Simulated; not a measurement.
# Ti_i (4-fold void) (+1) in a 96-atom cell of TiO2 (I4_1/amd)

Wanted: the geometry of Ti_i (4-fold void) at charge +1 in TiO2 (I4_1/amd), and the states that it brings. We take a cell of 96 host atoms with 1 Ti put in.

Method: plane-wave PAW DFT, r2SCAN; relaxation and single points of a defect supercell at fixed charge in a uniform background.

### Step 1. Set-up

The cell holds 97 atoms: 33 Ti and 64 O. Its edges and angles: a = 10.684 Å, b = 10.684 Å, c = 9.593 Å, α = 90.0°, β = 90.0°, γ = 90.0°. It derives from TiO2 (space group I4_1/amd). Nearest the centre at fractional (0.525, 0.475, 0.410): Ti97 at 0.00 Å, O85 at 1.98 Å, O66 at 1.98 Å, O81 at 1.98 Å, O12 at 1.98 Å, Ti77 at 2.46 Å, Ti8 at 2.46 Å, Ti75 at 2.57 Å. The cell carries charge +1.

Known beforehand: the electronic dielectric constant, (6.86, 6.86, 6.30), and the static one, (65.68, 65.68, 30.22), computed on the host (DFPT, PBEsol, on the r2SCAN cell), and a cell off the functional's own equilibrium shifts the ionic part.

The cell's shortest repeat is 9.6 Å.

The run is spin-polarised, with the moment locked to 1 μB.

### Step 2. Geometry, r2SCAN

Random displacements of about 0.05 Å break the site symmetry at the start, so that the relaxation can reach a distorted minimum if there is one. Forces are taken at one point at (¼, ¼, ¼). The cell holds 1 electron fewer than the neutral one, with a uniform background that keeps it neutral on the whole. The electron count is odd, so at least one spin is unpaired; this run locks the moment at 1 μB.

Input file qp1_M1.relax/input.yaml:

```yaml
crystal:
  lattice:
    - [3.77722781, 3.77722781, 0.0]
    - [-3.77722781, 3.77722781, 0.0]
    - [0.0, 0.0, 9.59309384]
  atoms:
    - { symbol: Ti, position: [0.0, 0.0, 0.0] }
    - { symbol: Ti, position: [0.0, 0.5, 0.5] }
    - { symbol: Ti, position: [0.5, 0.0, 0.5] }
    - { symbol: Ti, position: [0.5, 0.5, 0.0] }
    - { symbol: Ti, position: [0.25, 0.25, 0.25] }
    - { symbol: Ti, position: [0.25, 0.75, 0.75] }
    - { symbol: Ti, position: [0.75, 0.25, 0.75] }
    - { symbol: Ti, position: [0.75, 0.75, 0.25] }
    - { symbol: O, position: [0.25, 0.25, 0.45716038] }
    - { symbol: O, position: [0.25, 0.75, 0.95716038] }
    - { symbol: O, position: [0.75, 0.25, 0.95716038] }
    - { symbol: O, position: [0.75, 0.75, 0.45716038] }
    - { symbol: O, position: [0.0, 0.0, 0.20716038] }
    - { symbol: O, position: [0.0, 0.5, 0.70716038] }
    - { symbol: O, position: [0.5, 0.0, 0.70716038] }
    - { symbol: O, position: [0.5, 0.5, 0.20716038] }
    - { symbol: O, position: [0.25, 0.25, 0.04283962] }
    - { symbol: O, position: [0.25, 0.75, 0.54283962] }
    - { symbol: O, position: [0.75, 0.25, 0.54283962] }
    - { symbol: O, position: [0.75, 0.75, 0.04283962] }
    - { symbol: O, position: [0.0, 0.0, 0.79283962] }
    - { symbol: O, position: [0.0, 0.5, 0.29283962] }
    - { symbol: O, position: [0.5, 0.0, 0.29283962] }
    - { symbol: O, position: [0.5, 0.5, 0.79283962] }
  supercell: [2, 2, 1]
  defects:
    - { interstitial: { symbol: Ti, position: [0.525047, 0.474953, 0.409533] } }
total_charge: 1
basis:
  ecutwfc: 500
  xc_grid: 2
hamiltonian:
  xc: r2scan
  pseudopotentials: { kind: paw, paw: { folder: soft_1 } }
kpoints:
  mp_grid: { grid: [1, 1, 1], shift: [0.25, 0.25, 0.25] }
magnetization:
  spin_polarized: true
  initial_magnetization: 1
  spin_locking: { lock_magnetization: hard }
scf:
  occupations: { method: fixed }
  max_iter: 80
output:
  forces: true
  charged_corrections: { epsilon: [6.86, 6.86, 6.3], static_epsilon: [65.68, 65.68, 30.22] }
relax:
  f_tol: 0.02
  max_steps: 80
  random_displacement: { amplitude: 0.05, seed: 8090 }
checkpoint:
  write: "../qp1_M1.relax.run"
  compress: false
  write_wavefunctions: true
  write_every: 100000
```

On the command line:

```bash
$ dft run input.yaml --threads 32 --pin off --max-ram 56524MiB --backend cuda --events-out ev --progress --plain --runs-dir out --max-vram 78GiB
```

What it wrote:

```text
Warning: This run holds its total moment fixed (magnetization.spin_locking.lock_magnetization: hard) and mixes its density by anderson or broyden (scf.mixing.algorithm, typed or taken by auto). Slabs  [...]
Engine: dft, aarch64-unknown-linux-gnu
[...]
Pseudopotential: Ti, paw, valence charge 12, recommended cutoff 500 eV (meta_gga), soft_1/Ti.paw
Pseudopotential: O, paw, valence charge 6, recommended cutoff 500 eV (meta_gga), soft_1/O.paw
Functional definition: r2SCAN
[...]
Crystal: 97 atoms, lattice volume = 1094.952 Å³
Basis set: ecut = 500 eV, 27819 PW (Γ), exchange–correlation on 160×160×144 points (8 copies of the dense FFT grid, shifted against one another)
Bands: 487, of which v1, the nominal top of the filled ones, is band 390 counted from 1 (389 counted from 0)
[...]
spin=Collinear: Resta preconditioning applied to the charge; magnetization (m = ρ↑ − ρ↓) channel mixes plain (no charge-response kernel on spin).
SCF iter   2: F=—  HF=-119192.998995 eV  |F-HF|=—  |Δ(HF+E_count)|=    9.16e0  Δρ=2.32e-2 (↑2.32e-2 ↓2.27e-2)  dr2=2.86e1  dr2_τ=3.82e-1  dr2_m=5.99e-2  M=1.000 μB ∫|m|=1.140 μB  β_m=1.20  ethr=3.10e- [...]
[...]
SCF iter  13: F=-119193.924753 eV  HF=-119193.924749 eV  |F-HF|=3.80e-6  |Δ(HF+E_count)|=   1.99e-5  Δρ=1.71e-5 (↑1.69e-5 ↓1.71e-5)  dr2=7.49e-6  dr2_τ=1.43e-7  dr2_m=5.50e-8  M=1.000 μB ∫|m|=1.166 μB [...]
SCF 1 converged in 13 iterations: F = -119193.924753 eV  dr2 = 7.49e-6
[...]
relax step   1: F+E_penalty+E_count = -119193.92475273 eV  Δ(F+E_penalty+E_count) = +0.000e0 eV  max|allowed force component| = 4.263e0 eV/Å  Δτ_max = 0.0000 Å  (13 SCF iters, dr2 threshold 1.00e-5 eV [...]
[...]
relax step   9: F+E_penalty+E_count = -119198.35283693 eV  Δ(F+E_penalty+E_count) = -6.551e-4 eV  max|allowed force component| = 1.539e-2 eV/Å  Δτ_max = 0.0058 Å  (10 SCF iters, accepted)
[...]
SCF converged after 2 iterations
[...]
```

The job ended after 15 s (1 × NVIDIA GB200 with 32 threads of Arm Neoverse V2, shared host; peak memory 3.1 GiB; 52 s of CPU time).

The steps of the relaxation:

```tsv
step	energy less that of the first step (eV)	largest force component (eV/Å)
1	0.0000	4.2628
2	-2.8834	1.5282
3	-3.8634	0.7734
4	-4.2276	0.5623
5	-4.3054	0.8228
6	-4.4090	0.2236
7	-4.4252	0.0822
8	-4.4274	0.0380
9	-4.4281	0.0154
```

The atoms that moved most (Å, from the sites as typed, ahead of the random displacement, the mean shift of all atoms taken out):

```tsv
atom	dx	dy	dz	length
Ti97	-0.375	-0.002	0.313	0.488
O85	0.002	-0.001	0.316	0.316
O43	0.192	0.001	-0.117	0.225
O66	-0.183	0.000	-0.117	0.218
Ti75	0.111	0.145	0.008	0.182
Ti50	0.110	-0.144	0.008	0.182
Ti74	-0.103	0.145	0.009	0.177
Ti27	-0.102	-0.144	0.009	0.177
```

The largest force component ends at 0.0154 eV/Å, within the tolerance of 0.02 eV/Å. The energy fell by 4.43 eV, counted from the randomly displaced start.

Neighbours of Ti97 at the end:

```tsv
atom	distance (Å)
O43	1.901
O66	1.901
O85	1.938
O12	1.971
O81	1.972
Ti8	2.747
Ti77	2.750
Ti27	2.902
Ti50	2.902
Ti75	2.905
Ti74	2.905
```

### Step 3. Levels and charges at this geometry

Defect states can disperse in a cell of this size, so the energy is taken again at a 2×2×2 shifted mesh, on the relaxed structure. This run also reports how far each state near the gap is spread, and the spin density at the nuclei.

The sampling is now a 2×2×2 shifted mesh.

Input file qp1_M1.point/input.yaml:

```yaml
crystal:
  checkpoint: "../qp1_M1.relax.run"
  host: checkpoint
total_charge: 1
basis:
  ecutwfc: 500
  xc_grid: 2
hamiltonian:
  xc: r2scan
  pseudopotentials: { kind: paw, paw: { folder: soft_1 } }
kpoints:
  mp_grid: { grid: [2, 2, 2], shift: [0.5, 0.5, 0.5] }
magnetization:
  spin_polarized: true
  initial_magnetization: 1
  spin_locking: { lock_magnetization: hard }
scf:
  occupations: { method: fermi_dirac, width: 0.01 }
  max_iter: 80
output:
  forces: true
  eigenvalues: true
  charged_corrections:
    epsilon: [6.86, 6.86, 6.3]
    static_epsilon: [65.68, 65.68, 30.22]
    defect_position: [0.525047, 0.474953, 0.409533]
  eigenstates: { localisation: true }
  populations: true
  efg: {}
  band_densities: [{ bands: [v1, v1] }, { bands: [c1, c1] }]
  write_density: true
  write_potential: true
  volumetric_format: npy
  elf: true
checkpoint:
  read: "../qp1_M1.relax.run"
  write: "../qp1_M1.point.run"
  compress: false
  write_wavefunctions: false
  write_every: 100000
```

What it wrote:

```text
[...]
crystal.checkpoint: the structure is that of <dir>, a `relax` run, at its step 9: its result, under r2scan at a charge of 1 e; 97 atoms read, 0 with a starting moment; crystal.structure_sha256 for thi [...]
[...]
Crystal: 97 atoms, lattice volume = 1094.952 Å³
Basis set: ecut = 500 eV, 27819 PW (Γ), exchange–correlation on 160×160×144 points (8 copies of the dense FFT grid, shifted against one another)
Bands: 487, of which v1, the nominal top of the filled ones, is band 390 counted from 1 (389 counted from 0)
[...]
k-points: 4 of 8 (time reversal used)
[...]
SCF iter   1: F=—  HF=-119198.302103 eV  |F-HF|=—  |Δ(HF+E_count)|=         —  Δρ=7.16e-4 (↑4.12e-4 ↓7.16e-4)  dr2=7.46e-3  dr2_τ=1.75e-4  dr2_m=2.47e-3  M=1.000 μB ∫|m|=3.080 μB  β_m=1.20  ethr=9.86e [...]
[...]
SCF 1 converged in 12 iterations: F = -119198.310193 eV  dr2 = 2.01e-8
[...]
SCF converged after 12 iterations
[...]
--- Löwdin populations: 97 sites ---
[...]
spilling = 0.003211 (of n_electrons = 779.000000)
--- Band densities, each state counted as filled ---
[...]
```

The job ended after 14 s (1 × NVIDIA GB200 with 32 threads; peak memory 3.9 GiB).

Under r2SCAN at a 2×2×2 shifted mesh the largest force component on this structure is 0.07 eV/Å.

States next to the filling edge at the first k-point, on the run's own zero (eigenstates.tsv). The participation number counts the atoms that a state is spread over, of 97; bands count from 0.

```tsv
spin	band	energy (eV)	occupation	participation	largest share on	share
down	383	6.812	1.00	34.6	O85	0.07
down	384	6.828	1.00	39.7	O61	0.05
down	385	6.862	1.00	37.2	O17	0.06
down	386	6.954	1.00	24.9	O21	0.07
down	387	7.006	1.00	34.5	O47	0.05
down	388	9.987	1.00	28.0	Ti76	0.05
down	389	10.173	0.00	32.4	Ti74	0.05
down	390	10.350	0.00	30.9	Ti4	0.06
down	391	10.466	0.00	15.5	Ti8	0.14
down	392	10.492	0.00	24.0	Ti73	0.12
down	393	10.531	0.00	27.5	Ti31	0.06
up	384	6.824	1.00	38.4	O61	0.05
up	385	6.856	1.00	37.6	O17	0.05
up	386	6.948	1.00	25.4	O21	0.07
up	387	7.004	1.00	33.5	O47	0.05
up	388	9.656	1.00	5.6	Ti97	0.32
up	389	9.958	1.00	22.9	Ti97	0.11
up	390	10.138	0.00	29.4	Ti31	0.05
up	391	10.350	0.00	26.9	Ti97	0.09
up	392	10.407	0.00	29.2	Ti80	0.08
up	393	10.558	0.00	31.9	Ti73	0.07
up	394	10.590	0.00	40.6	Ti56	0.04
```

Under r2SCAN at the first k-point of a 2×2×2 shifted mesh, the highest filled state is spin down, spread over 28 of 97 atoms, and the lowest empty one, 0.15 eV above it, is spin up, spread over 29 of 97 atoms.

The largest moments in the atoms' spheres: Ti97 0.38, Ti8 0.16, Ti77 0.15, Ti27 0.06, Ti50 0.06, Ti74 0.05 μB.

From the caveats of place-levels on the r2SCAN run of this state at a 2×2×2 shifted mesh, each cut to its opening words:

- charge +1 (1 μB): it parts from the run at its places by a charge that spreads by about 4.8 Å along one vector (1.9 Å or more is wide), by its potential at epsilon [6.86, 6.86, [...]
- charge +1 (1 μB): a band-filling correction moves a carrier to the host's band edge, which changes its energy by -0.659 eV
- charge +1 (1 μB): its displacements don't fall off away from the defect: farther atoms stand 0.019 Å off the host's places
- charge +1 (1 μB): flagged: stability check not made

### Step 4. Results

```json
{
 "charge": "+1",
 "total moment": "1.00 μB, locked in the input",
 "energy gained in the first finished relaxation of this state as set up": "4.43 eV, from the start as set up",
 "largest displacement from the places given at the start": "0.49 Å",
 "neighbours of Ti97": "O 1.90, O 1.90, O 1.94, O 1.97, O 1.97, Ti 2.75, Ti 2.75 Å",
 "highest filled state at the first k-point": "spin down, spread over 28 of 97 atoms",
 "lowest empty state at the first k-point": "0.15 eV above it, spin up, spread over 29 of 97 atoms",
 "largest moment in an atom's sphere": "0.38 μB on Ti97"
}
```

**Reading.** At charge +1 the cell relaxes by 4.43 eV from its start (a figure that depends in part on that start) in its first finished relaxation; after the last one (r2SCAN) atoms stand up to 0.49 Å from the places given at the start; at the first k-point the highest filled state is spread over 28 of 97 atoms and the lowest empty one lies 0.15 eV above it. place-levels (r2SCAN) holds charge +1 at 1 μB, and puts (+2/+1) at 2.56 eV (with band filling) (no change of the lowest state) and (+1/0) at 2.57 eV (with band filling) (no change of the lowest state) above the valence top, with a gap of 2.54 eV. The energy fell by 4.428 eV from the randomly displaced start; against the sites as typed, Ti97 ends farthest off, by 0.49 Å, once the mean shift is taken out. Against a neutral run at the same places, place-levels reads the difference in charge as wide (4.85 Å where it is widest against the cell, wide from 1.85 Å); the carrier so read can be that of either run. Under r2SCAN at a 2×2×2 shifted mesh, the place-levels run that reads this state adds a band-filling term of -0.66 eV, which it does where it finds carriers beyond a band edge of the host. Keep in mind: r2SCAN makes the gap too small and tends to spread out bound carriers.

[Logs are printed without paths, hosts, clocks, repeated set-up lines and the standing remarks that a program may print on its own settings, such as how far it seeks lower states.]

[Hosts, paths, dates, database ids (printed as entryN), source tags and the programs' standing remarks are cut or masked in the printed files.]

[A defect's name tells the site on which it was built; relaxed atoms can leave that site.]

[For some hosts the program warned that the k-mesh of the response run may be too coarse for force constants and the static dielectric constant; such warnings are not shown here.]
